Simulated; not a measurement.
# EuMn2As2: parallel and opposed starts

Wanted: the moments of EuMn2As2 and the energy of each order that was tried.

Method: PBE with U = 6 eV on Eu f; plane-wave spin-polarised DFT, collinear, PAW, self-consistent single point; PAW set soft_1.

Most raw output is cut from this account.

In doubt: couplings from runs with rigid moments are approximate, which bears on exchange couplings and what follows from them.

**1. The structure**

It takes space group P-3m1 (No. 164, trigonal). Conventional cell: a = 4.287 Å, b = 4.287 Å, c = 7.225 Å, α = 90.00°, β = 90.00°, γ = 120.00°. Nearest to Eu lie 6 As at 3.11 Å. Mn has 4 As at 2.60 to 2.62 Å nearest. As has 4 Mn at 2.60 to 2.62 Å and 3 Eu at 3.11 Å nearest. Farther neighbours are not listed.

As a file:

```cif
data_structure
_symmetry_space_group_name_H-M 'P-3m1'
_symmetry_Int_Tables_number 164
_cell_length_a 4.2870
_cell_length_b 4.2870
_cell_length_c 7.2250
_cell_angle_alpha 90.000
_cell_angle_beta 90.000
_cell_angle_gamma 120.000
_cell_volume 114.99
loop_
_atom_site_label
_atom_site_type_symbol
_atom_site_symmetry_multiplicity
_atom_site_Wyckoff_symbol
_atom_site_fract_x
_atom_site_fract_y
_atom_site_fract_z
_atom_site_occupancy
Eu1 Eu 1 a 0.00000 0.00000 0.00000 1
Mn1 Mn 2 d 0.33333 0.66667 0.62000 1
As1 As 2 d 0.33333 0.66667 0.26000 1
```

**2. Order 1, typed as ferro +++**

The first start has every moment pointing the same way.

Contents of input.yaml:

```yaml
crystal:
  lattice:
    - [4.287, 0.0, 0.0]
    - [-2.1435, 3.712650906, 0.0]
    - [0.0, 0.0, 7.225]
  atoms:
    - { symbol: Eu, position: [0.0, 0.0, 0.0], spin: 7.0 }
    - { symbol: Mn, position: [0.3333333333, 0.6666666667, 0.62], spin: 3.5 }
    - { symbol: Mn, position: [0.6666666667, 0.3333333333, 0.38], spin: 3.5 }
    - { symbol: As, position: [0.3333333333, 0.6666666667, 0.26] }
    - { symbol: As, position: [0.6666666667, 0.3333333333, 0.74] }
magnetization:
  spin_polarized: true
kpoints:
  mp_grid: { grid: [8, 8, 4] }
hamiltonian:
  xc: pbe
  hubbard:
    sites: [{ species: Eu, l: f, u_eff: 6.0 }]
    projectors: ortho-atomic
  pseudopotentials: { kind: paw, paw: { folder: soft_1 } }
scf:
  occupations: { method: fermi_dirac, width: 0.05 }
  lower_state_search: "off"
checkpoint:
  write: ground.run
  compress: false
  write_wavefunctions: false
  write_every: 100000
```

Launch:

```console
$ dft run input.yaml --threads 4 --pin off --max-ram 8192MiB --backend cpu --events-out ev --progress --plain --runs-dir out
```

The job ended after 13 s (4 threads of Arm Neoverse V2, shared host; peak memory 0.77 GiB).

Site moment by atom:

```csv
atom,site moment (μB)
Eu1,6.95
Mn2,3.90
Mn3,3.90
As4,-0.04
As5,-0.04
```

The run ends ferromagnetic, with moments up to 6.95 μB.

**3. Start 2: antiferro q=(0,0,1/2) +−+−+−**

Wavevectors q are in fractions of the reciprocal vectors of the first cell as typed.

Now an order with opposed moments, at the same cutoff and smearing.

This order needs a doubled cell of 10 atoms.

input.yaml, the sections that differ from step 2:

```yaml
crystal:
  lattice:
    - [4.287, 0.0, 0.0]
    - [-2.1435, 3.712650906, 0.0]
    - [0.0, 0.0, 14.45]
  atoms:
    - { symbol: Eu, position: [0.0, 0.0, 0.0], spin: 7.0 }
    - { symbol: Eu, position: [0.0, 0.0, 0.5], spin: -7.0 }
    - { symbol: Mn, position: [0.3333333333, 0.6666666667, 0.31], spin: 3.5 }
    - { symbol: Mn, position: [0.3333333333, 0.6666666667, 0.81], spin: -3.5 }
    - { symbol: Mn, position: [0.6666666667, 0.3333333333, 0.19], spin: 3.5 }
    - { symbol: Mn, position: [0.6666666667, 0.3333333333, 0.69], spin: -3.5 }
    - { symbol: As, position: [0.3333333333, 0.6666666667, 0.13] }
    - { symbol: As, position: [0.3333333333, 0.6666666667, 0.63] }
    - { symbol: As, position: [0.6666666667, 0.3333333333, 0.37] }
    - { symbol: As, position: [0.6666666667, 0.3333333333, 0.87] }
kpoints:
  mp_grid: { grid: [8, 8, 2] }
# magnetization, hamiltonian, scf, checkpoint: as in step 2
```

The job ended after 38 s (4 threads; peak memory 1.3 GiB).

Site moment by atom:

```csv
atom,site moment (μB)
Eu1,6.89
Eu2,-6.89
Mn3,3.83
Mn4,-3.83
Mn5,3.82
Mn6,-3.82
As7,-0.06
As8,0.06
As9,-0.02
As10,0.02
```

The run ends antiferromagnetic, with moments up to 6.89 μB, 3.15 meV an atom below the first run in free energy.

**4. Order 3, typed as antiferro q=(0,1/2,0) +−+−−+**

A self-consistent run from these starting moments shows which magnetic state they lead to.

This order needs a doubled cell of 10 atoms.

This run holds the same structure in another cell (b 4.287 → 8.574 Å, c 14.450 → 7.225 Å).

input.yaml, the sections that differ from step 3:

```yaml
crystal:
  lattice:
    - [4.287, 0.0, 0.0]
    - [-4.287, 7.425301812, 0.0]
    - [0.0, 0.0, 7.225]
  atoms:
    - { symbol: Eu, position: [0.0, 0.0, 0.0], spin: 7.0 }
    - { symbol: Eu, position: [0.0, 0.5, 0.0], spin: -7.0 }
    - { symbol: Mn, position: [0.3333333333, 0.3333333334, 0.62], spin: 3.5 }
    - { symbol: Mn, position: [0.3333333333, 0.8333333333, 0.62], spin: -3.5 }
    - { symbol: Mn, position: [0.6666666667, 0.1666666666, 0.38], spin: -3.5 }
    - { symbol: Mn, position: [0.6666666667, 0.6666666666, 0.38], spin: 3.5 }
    - { symbol: As, position: [0.3333333333, 0.3333333334, 0.26] }
    - { symbol: As, position: [0.3333333333, 0.8333333333, 0.26] }
    - { symbol: As, position: [0.6666666667, 0.1666666666, 0.74] }
    - { symbol: As, position: [0.6666666667, 0.6666666666, 0.74] }
kpoints:
  mp_grid: { grid: [8, 4, 4] }
# magnetization, hamiltonian, scf, checkpoint: as in step 3
```

The job ended after 71 s (4 threads; peak memory 2.3 GiB; 4.6 min of CPU time).

Site moment by atom:

```csv
atom,site moment (μB)
Eu1,6.89
Eu2,-6.89
Mn3,3.84
Mn4,-3.84
Mn5,-3.84
Mn6,3.84
As7,0.01
As8,-0.01
As9,-0.01
As10,0.01
```

The run ends antiferromagnetic, with moments up to 6.89 μB, 124 meV an atom below the first run in free energy.

**5. Run 4 (antiferro q=(0,1/2,0) +−−++−)**

The density is converged from the given moments; the state reached depends on that start.

This order needs a doubled cell of 10 atoms.

input.yaml, the sections that differ from step 4:

```yaml
crystal:
  lattice:
    - [4.287, 0.0, 0.0]
    - [-4.287, 7.425301812, 0.0]
    - [0.0, 0.0, 7.225]
  atoms:
    - { symbol: Eu, position: [0.0, 0.0, 0.0], spin: 7.0 }
    - { symbol: Eu, position: [0.0, 0.5, 0.0], spin: -7.0 }
    - { symbol: Mn, position: [0.3333333333, 0.3333333334, 0.62], spin: -3.5 }
    - { symbol: Mn, position: [0.3333333333, 0.8333333333, 0.62], spin: 3.5 }
    - { symbol: Mn, position: [0.6666666667, 0.1666666666, 0.38], spin: 3.5 }
    - { symbol: Mn, position: [0.6666666667, 0.6666666666, 0.38], spin: -3.5 }
    - { symbol: As, position: [0.3333333333, 0.3333333334, 0.26] }
    - { symbol: As, position: [0.3333333333, 0.8333333333, 0.26] }
    - { symbol: As, position: [0.6666666667, 0.1666666666, 0.74] }
    - { symbol: As, position: [0.6666666667, 0.6666666666, 0.74] }
# magnetization, kpoints, hamiltonian, scf, checkpoint: as in step 4
```

The job ended after 72 s (4 threads; peak memory 2.3 GiB; 4.7 min of CPU time).

The run ends antiferromagnetic, with moments up to 6.89 μB, 122 meV an atom below the first run in free energy.

**6. Start 5: antiferro q=(0,0,1/2) +−−++−**

The cell is doubled to 10 atoms to hold this order.

input.yaml, the sections that differ from step 5:

```yaml
crystal:
  lattice:
    - [4.287, 0.0, 0.0]
    - [-2.1435, 3.712650906, 0.0]
    - [0.0, 0.0, 14.45]
  atoms:
    - { symbol: Eu, position: [0.0, 0.0, 0.0], spin: 7.0 }
    - { symbol: Eu, position: [0.0, 0.0, 0.5], spin: -7.0 }
    - { symbol: Mn, position: [0.3333333333, 0.6666666667, 0.31], spin: -3.5 }
    - { symbol: Mn, position: [0.3333333333, 0.6666666667, 0.81], spin: 3.5 }
    - { symbol: Mn, position: [0.6666666667, 0.3333333333, 0.19], spin: 3.5 }
    - { symbol: Mn, position: [0.6666666667, 0.3333333333, 0.69], spin: -3.5 }
    - { symbol: As, position: [0.3333333333, 0.6666666667, 0.13] }
    - { symbol: As, position: [0.3333333333, 0.6666666667, 0.63] }
    - { symbol: As, position: [0.6666666667, 0.3333333333, 0.37] }
    - { symbol: As, position: [0.6666666667, 0.3333333333, 0.87] }
kpoints:
  mp_grid: { grid: [8, 8, 2] }
# magnetization, hamiltonian, scf, checkpoint: as in step 5
```

Wall time 16 s (4 threads); peak memory 1.4 GiB.

The run ends antiferromagnetic, with moments up to 6.92 μB, 133 meV an atom below the first run in free energy.

**7. Ranking**

Lowest of the starts tried; no proof of the ground state. Ranking, by row:

```csv
typed order,final state,order kept,energy over the lowest (meV an atom),energy (meV a magnetic atom),largest moment (μB),net moment (μB a cell),atoms
"antiferro q=(0,0,1/2) +--++-",antiferromagnetic,yes,0,0,6.918,0,10
"antiferro q=(0,1/2,0) +-+--+",antiferromagnetic,yes,8.73,14.55,6.89,0,10
"antiferro q=(0,1/2,0) +--++-",antiferromagnetic,yes,10.4,17.34,6.89,0,10
"antiferro q=(0,0,1/2) +-+-+-",antiferromagnetic,yes,129.7,216.2,6.889,0,10
ferro +++,ferromagnetic,yes,132.9,221.4,6.951,15.75,5
```

**8. Do the couplings give these energies?**

Couplings from a run on the lowest state (rigid moments), the nearest shells, then any above a tenth of the largest J:

```csv
pair,distance (Å),mean J (meV),range within the shell (meV)
Mn–Mn,3.02,-45.0,0
Eu–Mn,3.70,0.0388,0
Eu–Eu,4.29,0.479,0
Mn–Mn,4.29,-8.87,0
Eu–Mn,5.12,1.17,0
Mn–Mn,5.25,-1.41,0
Eu–Mn,5.66,0.995,0
Mn–Mn,6.02,-0.521,0
```

With E = −Σ J e·e over ordered pairs, summed pair by pair out to 7.93 Å, the orders cost (meV a magnetic atom):

```csv
typed order,self-consistent,from the couplings
"antiferro q=(0,0,1/2) +--++-",0.0,0.0
"antiferro q=(0,1/2,0) +-+--+",14.6,11.2
"antiferro q=(0,1/2,0) +--++-",17.3,16.5
"antiferro q=(0,0,1/2) +-+-+-",216.2,170.4
ferro +++,221.4,172.2
```

**9. Summary of results**

- lowest state found: antiferromagnetic (typed antiferro q=(0,0,1/2) +−−++−)
- largest site moment in that state: 6.92 μB
- net moment a cell in that state: 0 μB
- next state: antiferromagnetic, 14.6 meV a magnetic atom higher

**Reading.** Of the runs that finished, the antiferromagnetic state from the start «antiferro q=(0,0,1/2) +−−++−» lies lowest, with moments up to 6.92 μB, 15 meV a magnetic atom below the next, another antiferromagnetic state. The moments on Eu and Mn change by no more than 3 % between the orders, so they keep their size. A coupling run on the lowest state with moments reads a negative rotation (-93 meV a cell at q = (0.00, 0.10, 0.00) of its cell, a point of a coarse mesh), so another order, collinear or not, may lie lower; for orders in the ranking the self-consistent energies outweigh this reading. The couplings rank the orders as the self-consistent runs do; the largest miss is 49.2 meV, on an order at 221 meV.

To bear in mind: Only free energies at a smearing of 0.05 eV are compared; with states at the Fermi level the differences shift at zero width. Only 5 distinct end states were reached, which is no proof of the ground state: further patterns and wavevectors are not in the ranking. The cell is a database entry; whether it is the phase that this substance takes at low temperature was not checked, so the results belong to this structure alone. The program's own search for lower states was off in the run that this rests on. The 4f shell is half filled, so it carries no orbital moment to first order.

[Logs and program files are shortened in this print: banners, set-up blocks, solver, clock and traceback lines can be left out without a mark of their own.]

[Logs are printed without paths, hosts, clocks, repeated set-up lines and the standing remarks that a program may print on its own settings, such as how far it seeks lower states.]

[Hosts, paths, dates, database ids (printed as entryN), source tags and the programs' standing remarks are cut or masked in the printed files.]

[Where a cell is said to come from a database of computed structures, the database is the Materials Project.]
